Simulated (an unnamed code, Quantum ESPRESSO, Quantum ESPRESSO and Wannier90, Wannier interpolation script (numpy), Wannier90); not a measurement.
# Spin Hall response of TiRh

Aim: the intrinsic spin Hall conductivity of TiRh and its change with filling.

Calculated with Quantum ESPRESSO and Wannier90; PBE, plane waves, spinors with spin–orbit coupling; Wannier interpolation.

## (1) The starting structure

Symmetry: Pm-3m, No. 221, cubic system. The conventional cell has a = 3.115 Å, b = 3.115 Å, c = 3.115 Å, α = 90.00°, β = 90.00°, γ = 90.00°. Nearest to Ti lie 8 Rh at 2.70 Å. Nearest to Rh lie 8 Ti at 2.70 Å. Farther neighbours are not listed.

The cell is taken from the Materials Project. The cell comes from a database of computed structures and need not be a phase that has been made.

## (2) SCF on spinors

Without spin–orbit coupling the spin Hall conductivity of a non-magnetic crystal vanishes, so the run uses two-component states. It also sets the energy scale for the windows of the Wannier step.

Input file scf.in:

```
&control
  calculation = 'scf', prefix = 'w', outdir = './tmp', pseudo_dir = './pseudo'
/
&system
  ibrav = 0, nat = 2, ntyp = 2
  ecutwfc = 75
  occupations = 'smearing', smearing = 'fd', degauss = 0.003675
  nbnd = 55
  noncolin = .true., lspinorb = .true.
/
&electrons
  conv_thr = 1e-09, mixing_beta = 0.4, mixing_mode = 'plain', electron_maxstep = 100
/
CELL_PARAMETERS angstrom
 3.11520200 0.00000000 0.00000000
 0.00000000 3.11520200 0.00000000
 0.00000000 0.00000000 3.11520200
ATOMIC_SPECIES
 Ti 1.0 Ti.upf
 Rh 1.0 Rh.upf
ATOMIC_POSITIONS crystal
 Ti 0.50000000 0.50000000 0.50000000
 Rh 0.00000000 0.00000000 0.00000000
K_POINTS automatic
 7 7 7 0 0 0
```

The run is started by

```bash
OMP_NUM_THREADS=1 mpirun -n 2 pw.x -nk 2 -in scf.in > scf.out
```

The log of the run:

```text
[excerpt: banner, timings and solver notes left out]
Program PWSCF v.7.5 starts
     bravais-lattice index     =            0
     lattice parameter (alat)  =       5.8869  a.u.
     unit-cell volume          =     204.0118 (a.u.)^3
     number of atoms/cell      =            2
     number of atomic types    =            2
     number of electrons       =        29.00
     number of Kohn-Sham states=           55
     kinetic-energy cutoff     =      75.0000  Ry
     charge density cutoff     =     300.0000  Ry
     scf convergence threshold =      1.0E-09
     mixing beta               =       0.4000
     number of iterations used =            8  plain     mixing
     Exchange-correlation= PBE
                           (   1   4   3   4   0   0   0)
     Non magnetic calculation with spin-orbit
     celldm(1)=   5.886879  celldm(2)=   0.000000  celldm(3)=   0.000000
     celldm(4)=   0.000000  celldm(5)=   0.000000  celldm(6)=   0.000000
     crystal axes: (cart. coord. in units of alat)
               a(1) = (   1.000000   0.000000   0.000000 )
               a(2) = (   0.000000   1.000000   0.000000 )
               a(3) = (   0.000000   0.000000   1.000000 )
     reciprocal axes: (cart. coord. in units 2 pi/alat)
               b(1) = (  1.000000  0.000000  0.000000 )
               b(2) = (  0.000000  1.000000  0.000000 )
               b(3) = (  0.000000  0.000000  1.000000 )
     PseudoPot. # 1 for Ti read from file:
     ./pseudo/Ti.upf
     Pseudo is Norm-conserving + core correction, Zval = 12.0
     Generated using ONCVPSP code by D. R. Hamann
     PseudoPot. # 2 for Rh read from file:
     ./pseudo/Rh.upf
     Pseudo is Norm-conserving + core correction, Zval = 17.0
     Generated using ONCVPSP code by D. R. Hamann
     atomic species   valence    mass     pseudopotential
     Ti               12.00     1.00000     Ti( 1.00)
     Rh               17.00     1.00000     Rh( 1.00)
     48 Sym. Ops., with inversion, found
   Cartesian axes
     site n.     atom                  positions (alat units)
         1        Ti     tau(   1) = (   0.5000000   0.5000000   0.5000000  )
         2        Rh     tau(   2) = (   0.0000000   0.0000000   0.0000000  )
     number of k points=    20  Fermi-Dirac smearing, width (Ry)=  0.0037
                       cart. coord. in units 2pi/alat
        k(    1) = (   0.0000000   0.0000000   0.0000000), wk =   0.0029155
        k(    2) = (   0.0000000   0.0000000   0.1428571), wk =   0.0174927
[... cut ...]
   -27.0907 -27.0907 -15.7378 -15.7378 -15.1062 -15.1062 -15.0620 -15.0620
    14.0938  14.0938  14.6963  14.6963  14.8193  14.8193  15.3118  15.3118
    15.3845  15.3845  16.7460  16.7460  18.5402  18.5402  18.8349  18.8349
    19.8520  19.8520  20.5737  20.5737  22.4261  22.4261  24.1046  24.1046
    28.0885  28.0885  28.3045  28.3045  30.1959  30.1959  30.3336  30.3336
    33.4776  33.4776  35.1867  35.1867  40.1335  40.1335  40.7312
          k = 0.2857 0.4286 0.4286 (  2260 PWs)   bands (ev):
   -60.3748 -60.3748 -38.9852 -38.9852 -31.0044 -31.0044 -27.1233 -27.1233
   -27.0988 -27.0988 -15.7546 -15.7546 -15.1249 -15.1249 -15.0795 -15.0795
    14.0105  14.0105  14.5776  14.5776  14.7003  14.7003  15.0945  15.0945
    16.7072  16.7072  16.9348  16.9348  18.2358  18.2358  18.4974  18.4974
    20.2611  20.2611  20.7663  20.7663  23.6150  23.6150  24.6185  24.6185
    26.7040  26.7040  28.1624  28.1624  29.2217  29.2217  30.8983  30.8983
    31.3334  31.3334  32.9661  32.9661  41.8408  41.8410  42.1193
          k = 0.4286 0.4286 0.4286 (  2263 PWs)   bands (ev):
   -60.3730 -60.3730 -38.9791 -38.9791 -31.0101 -31.0101 -27.1187 -27.1187
   -27.1182 -27.1182 -15.7738 -15.7738 -15.1245 -15.1245 -15.1232 -15.1232
    14.3183  14.3183  14.4562  14.4562  14.5771  14.5771  16.3671  16.3671
    16.4692  16.4692  16.5837  16.5837  18.0161  18.0161  18.0571  18.0571
    20.7858  20.7858  20.7882  20.7882  25.1962  25.1962  26.7479  26.7479
    26.8250  26.8250  26.9780  26.9780  28.9006  28.9006  29.0494  29.0494
    29.1033  29.1033  30.8201  30.8201  44.6141  44.6188  44.6378
     the Fermi energy is    18.5409 ev
!    total energy              =    -353.36585071 Ry
     estimated scf accuracy    <          1.5E-11 Ry
     smearing contrib. (-TS)   =      -0.00259688 Ry
     internal energy E=F+TS    =    -353.36325383 Ry
     The total energy is F=E-TS. E is the sum of the following terms:
     one-electron contribution =     -99.19333269 Ry
     hartree contribution      =      65.42831515 Ry
     xc contribution           =     -55.32581124 Ry
     ewald contribution        =    -264.27242505 Ry
     convergence has been achieved in  11 iterations
     XML data file, charge density, pseudopotentials, collected wavefunctions
     Called by init_run:
     Called by electrons:
     Called by c_bands:
     Called by *egterg:
     Called by h_psi:
                                        0.00s GPU  (     353 calls)
     General routines
     Parallel routines
=------------------------------------------------------------------------------=
   JOB DONE.
=------------------------------------------------------------------------------=
=------------------------------------------------------------------------------=
   JOB DONE.
=------------------------------------------------------------------------------=
```

Elapsed: 33 s, on 2 MPI ranks of Arm Neoverse V2, shared host.

This step gave:

```yaml
fermi_energy: 18.54 eV
```

The run, held to time reversal, converged; its Fermi energy lies at 18.54 eV on this program's zero.

## (3) States along a path

A path that lies mostly off the mesh serves as the test of the interpolation.

Input file bands.in:

```
&control
  calculation = 'bands', prefix = 'w', outdir = './tmp', pseudo_dir = './pseudo', verbosity = 'low'
/
&system
  ibrav = 0, nat = 2, ntyp = 2
  ecutwfc = 75
  occupations = 'smearing', smearing = 'fd', degauss = 0.003675
  nbnd = 55
  noncolin = .true., lspinorb = .true.
/
&electrons
  conv_thr = 1e-09, mixing_beta = 0.4, mixing_mode = 'plain', electron_maxstep = 100, diago_full_acc = .true.
/
CELL_PARAMETERS angstrom
 3.11520200 0.00000000 0.00000000
 0.00000000 3.11520200 0.00000000
 0.00000000 0.00000000 3.11520200
ATOMIC_SPECIES
 Ti 1.0 Ti.upf
 Rh 1.0 Rh.upf
ATOMIC_POSITIONS crystal
 Ti 0.50000000 0.50000000 0.50000000
 Rh 0.00000000 0.00000000 0.00000000
K_POINTS crystal_b
6
 0.00000000 0.00000000 0.00000000 10
 0.00000000 0.50000000 0.00000000 10
 0.50000000 0.50000000 0.00000000 10
 0.00000000 0.00000000 0.00000000 10
 0.50000000 0.50000000 0.50000000 10
 0.00000000 0.50000000 0.00000000 10
```

The run is started by

```bash
OMP_NUM_THREADS=1 mpirun -n 2 pw.x -nk 2 -in bands.in > bands.out
```

The log of the run:

```text
[excerpt: banner, timings and solver notes left out]
[banner, memory and clock lines left out]
     bravais-lattice index     =            0
     lattice parameter (alat)  =       5.8869  a.u.
     unit-cell volume          =     204.0118 (a.u.)^3
     number of atoms/cell      =            2
     number of atomic types    =            2
     number of electrons       =        29.00
     number of Kohn-Sham states=           55
     kinetic-energy cutoff     =      75.0000  Ry
     charge density cutoff     =     300.0000  Ry
     Exchange-correlation= PBE
[...]
-60.3825 -60.3825 -39.0147 -39.0147 -30.9739 -30.9739 -27.1005 -27.1005
   -27.0371 -27.0371 -15.7043 -15.7043 -15.0881 -15.0881 -14.9610 -14.9610
    13.7341  13.7341  14.5643  14.5643  14.9542  14.9542  15.7666  15.7666
    15.9257  15.9257  16.8052  16.8052  17.4216  17.4216  18.7882  18.7882
    18.8464  18.8464  18.9878  18.9878  20.0254  20.0254  21.5729  21.5729
    33.8476  33.8476  34.0540  34.0540  34.2231  34.2231  34.5161  34.5161
    34.6823  34.6823  35.2137  35.2137  35.2168  35.2168  35.3964
     XML data file, pseudopotentials, collected wavefunctions
                                        0.00s GPU  (     990 calls)
                                        0.00s GPU  (     990 calls)
```

Wall time 58 s (2 MPI ranks).

## (4) States on the Wannier mesh

This interface needs every point of a uniform mesh, without symmetry, and many empty states for the outer window.

Input file nscf.in:

```
&control
  calculation = 'nscf', prefix = 'w', outdir = './tmp', pseudo_dir = './pseudo', verbosity = 'low'
/
&system
  ibrav = 0, nat = 2, ntyp = 2
  ecutwfc = 75
  occupations = 'smearing', smearing = 'fd', degauss = 0.003675
  nbnd = 90
  noncolin = .true., lspinorb = .true.
  nosym = .true., noinv = .true.
/
&electrons
  conv_thr = 1e-09, mixing_beta = 0.4, mixing_mode = 'plain', electron_maxstep = 100, diago_full_acc = .true.
/
CELL_PARAMETERS angstrom
 3.11520200 0.00000000 0.00000000
 0.00000000 3.11520200 0.00000000
 0.00000000 0.00000000 3.11520200
ATOMIC_SPECIES
 Ti 1.0 Ti.upf
 Rh 1.0 Rh.upf
ATOMIC_POSITIONS crystal
 Ti 0.50000000 0.50000000 0.50000000
 Rh 0.00000000 0.00000000 0.00000000
K_POINTS crystal
125
 0.0000000000 0.0000000000 0.0000000000 0.00800000
 0.0000000000 0.0000000000 0.2000000000 0.00800000
 0.0000000000 0.0000000000 0.4000000000 0.00800000
 ... (the rest of the uniform mesh)
```

The run is started by

```bash
OMP_NUM_THREADS=1 mpirun -n 2 pw.x -nk 2 -in nscf.in > nscf.out
```

The log of the run:

```text
[excerpt: banner, timings and solver notes left out]
[banner, memory and clock lines left out]
     bravais-lattice index     =            0
     lattice parameter (alat)  =       5.8869  a.u.
     unit-cell volume          =     204.0118 (a.u.)^3
     number of atoms/cell      =            2
     number of atomic types    =            2
     number of electrons       =        29.00
     number of Kohn-Sham states=           90
     kinetic-energy cutoff     =      75.0000  Ry
     charge density cutoff     =     300.0000  Ry
[...]
Dense  grid:    17845 G-vectors     FFT dimensions: (  36,  36,  36)
     The potential is recalculated from file :
     ./tmp/w.save/charge-density
     Starting wfcs are   40 randomized atomic wfcs +   50 random wfcs
     Band Structure Calculation
     End of band structure calculation
     Number of k-points >= 100: set verbosity='high' to print the bands.
     the Fermi energy is    18.6293 ev
     (compare with:    18.5409 eV, computed in scf)
     XML data file, pseudopotentials, collected wavefunctions
                                        0.00s GPU  (    2316 calls)
                                        0.00s GPU  (    2316 calls)
```

It took 4.9 min on 2 MPI ranks; 9.8 min of CPU time.

## (5) The interface to Wannier90

Overlaps between neighbouring points give spreads and the position operator; the spin matrices serve the spin current.

Input file pw2wan.in:

```
&inputpp
  outdir = './tmp', prefix = 'w', seedname = 'w'
  write_mmn = .true., write_amn = .true., write_spn = .true., spn_formatted = .true.
/
```

The run is started by

```bash
OMP_NUM_THREADS=1 mpirun -n 2 pw2wannier90.x -in pw2wan.in > pw2wannier90.out
```

The log of the run:

```text
[excerpt: banner, timings and solver notes left out]
[banner, memory and clock lines left out]
     Reading nscf_save data
     ./tmp/w.save/
     IMPORTANT: XC functional enforced from input :
     Exchange-correlation= PBE
                           (   1   4   3   4   0   0   0)
     Any further DFT definition will be discarded
     Please, verify this is what you really want
     Reading collected, re-writing distributed wavefunctions
      Spin CASE ( non-collinear )
  Wannier mode is: standalone
  -----------------
  *** Reading nnkp
  -----------------
[...]
0.500000    0.500000    0.500000  1  1  1    1.000000
[... cut ...]
  *** Compute  A projections
  Number of local k points =      125
  AMN calculated
  ---------------
  *** Compute  M
  ---------------
  Number of local k points =      125
  MMN calculated
  ------------------
  *** Compute  Spin
  ------------------
  Number of local k points =      125
  SPIN calculated
  *** Orbital terms are not computed
  *** SHC terms are not computed
  ----------------
  *** Write bands
  ----------------
  *** Plot info is not printed
  *** Parity info is not printed
  ------------
  *** Stop pp
  ------------
     Internal routines:
     Internal routines:
```

Elapsed: 62 s, on 2 MPI ranks.

## (6) Another try

This run tests a mistake that is easy to make.

Input file w.win:

```
num_wann = 36
num_bands = 74
exclude_bands = 1-16
dis_win_max = 61.88
dis_froz_max = 43.94
dis_num_iter = 100
dis_conv_tol = 1e-7
dis_mix_ratio = 0.8
num_iter = 0
conv_tol = 1e-6
conv_window = 4
num_print_cycles = 50
guiding_centres = true
spinors = true
spn_formatted = true
write_u_matrices = true
begin projections
f=0.500000,0.500000,0.500000:s;p;d
f=0.000000,0.000000,0.000000:s;p;d
end projections
begin unit_cell_cart
ang
 3.11520200 0.00000000 0.00000000
 0.00000000 3.11520200 0.00000000
 0.00000000 0.00000000 3.11520200
end unit_cell_cart
begin atoms_frac
Ti 0.50000000 0.50000000 0.50000000
Rh 0.00000000 0.00000000 0.00000000
end atoms_frac
mp_grid = 5 5 5
begin kpoints
 0.0000000000 0.0000000000 0.0000000000
 0.0000000000 0.0000000000 0.2000000000
 0.0000000000 0.0000000000 0.4000000000
 ... (the rest of the uniform mesh)
end kpoints
```

The run is started by

```bash
OMP_NUM_THREADS=1 wannier90.x w > wannier90_bad.out
```

The log of the run:

```text
[excerpt: banners, tables of k-points and intermediate centres left out]
                                    SYSTEM
                                    ------
                              Lattice Vectors (Ang)
                    a_1     3.115202   0.000000   0.000000
                    a_2     0.000000   3.115202   0.000000
                    a_3     0.000000   0.000000   3.115202
                   Unit Cell Volume:      30.23143  (Ang^3)
                        Reciprocal-Space Vectors (Ang^-1)
                    b_1     2.016943   0.000000   0.000000
                    b_2     0.000000   2.016943   0.000000
                    b_3     0.000000   0.000000   2.016943
 *----------------------------------------------------------------------------*
 |   Site       Fractional Coordinate          Cartesian Coordinate (Ang)     |
 +----------------------------------------------------------------------------+
 | ti   1   0.50000   0.50000   0.50000   |    1.55760   1.55760   1.55760    |
 | rh   1   0.00000   0.00000   0.00000   |    0.00000   0.00000   0.00000    |
 *----------------------------------------------------------------------------*
                                ------------
                                K-POINT GRID
[... cut ...]
 | The following shells are used:                       1                     |
 +----------------------------------------------------------------------------+
 |                        Shell   # Nearest-Neighbours                        |
 |                        -----   --------------------                        |
 |                          1               6                                 |
 +----------------------------------------------------------------------------+
 | Completeness relation is fully satisfied [Eq. (B1), PRB 56, 12847 (1997)]  |
 +----------------------------------------------------------------------------+
 |                  b_k Vectors (Ang^-1) and Weights (Ang^2)                  |
 |                  ----------------------------------------                  |
 |            No.         b_k(x)      b_k(y)      b_k(z)        w_b           |
 |            ---        --------------------------------     --------        |
 +----------------------------------------------------------------------------+
 |                           b_k Directions (Ang^-1)                          |
 |                           -----------------------                          |
 |            No.           x           y           z                         |
 |            ---        --------------------------------                     |
 +----------------------------------------------------------------------------+
 Starting a new Wannier90 calculation ...
 Reading overlaps from w.mmn
 Reading projections from w.amn
 *------------------------------- DISENTANGLE --------------------------------*
 +----------------------------------------------------------------------------+
 |                              Energy  Windows                               |
 |                              ---------------                               |
 |                   Outer:   11.01465  to   61.88000  (eV)                   |
 |                   Inner:   11.01465  to   43.94000  (eV)                   |
 +----------------------------------------------------------------------------+
 ERROR AT K-POINT    1 THERE ARE 40 BANDS INSIDE THE INNER WINDOW AND ONLY36 TARGET BANDS
BANDS: (eV)  11.01465   11.01465   13.34291   13.34291   13.34291   13.34291   16.08113   16.08113   16.08113   16.08113
  16.29299   16.29299   19.29224   19.29224   19.29224   19.29224   20.92380   20.92380   20.92380   20.92380
  21.01090   21.01090   26.69462   26.69462   27.18454   27.18454   27.18454   27.18454   34.74608   34.74608
  34.74608   34.74608   36.18921   36.18921   36.18921   36.18921   36.18921   36.18921   37.05913   37.05913
  44.10752   44.10752   44.10752   44.10752   46.24891   46.24891   47.20285   47.20285   47.94502   47.94502
  47.94502   47.94502   48.84884   48.84884   48.84884   48.84884   48.96400   48.96400   56.86889   56.86889
  57.12989   57.12989   57.12989   57.12989   59.91848   59.91848   60.25995   60.25995   60.25995   60.25995
  60.34605   60.34605
 Exiting.......
 dis_windows: More states in the frozen window than target WFs
 (rank: 0)
```

The input was rejected at the start.

The program's message: “dis_windows: More states in the frozen window than target WFs”

The fault put into the input: more frozen states than functions.

Every frozen state needs a function of its own, and at some k-point this window holds more states than there are functions. The top of the frozen window has to come down.

[end of part 1 of 3]

[Logs and program files are shortened in this print: banners, set-up blocks, solver, clock and traceback lines can be left out without a mark of their own.]

[Logs are printed without paths, hosts, clocks, repeated set-up lines and the standing remarks that a program may print on its own settings, such as how far it seeks lower states.]

[Hosts, paths, dates, database ids (printed as entryN), source tags and the programs' standing remarks are cut or masked in the printed files.]

[Where a cell is said to come from a database of computed structures, the database is the Materials Project.]

[Lattice constants of own cells that a recipe calls measured were typed without a cited source.]
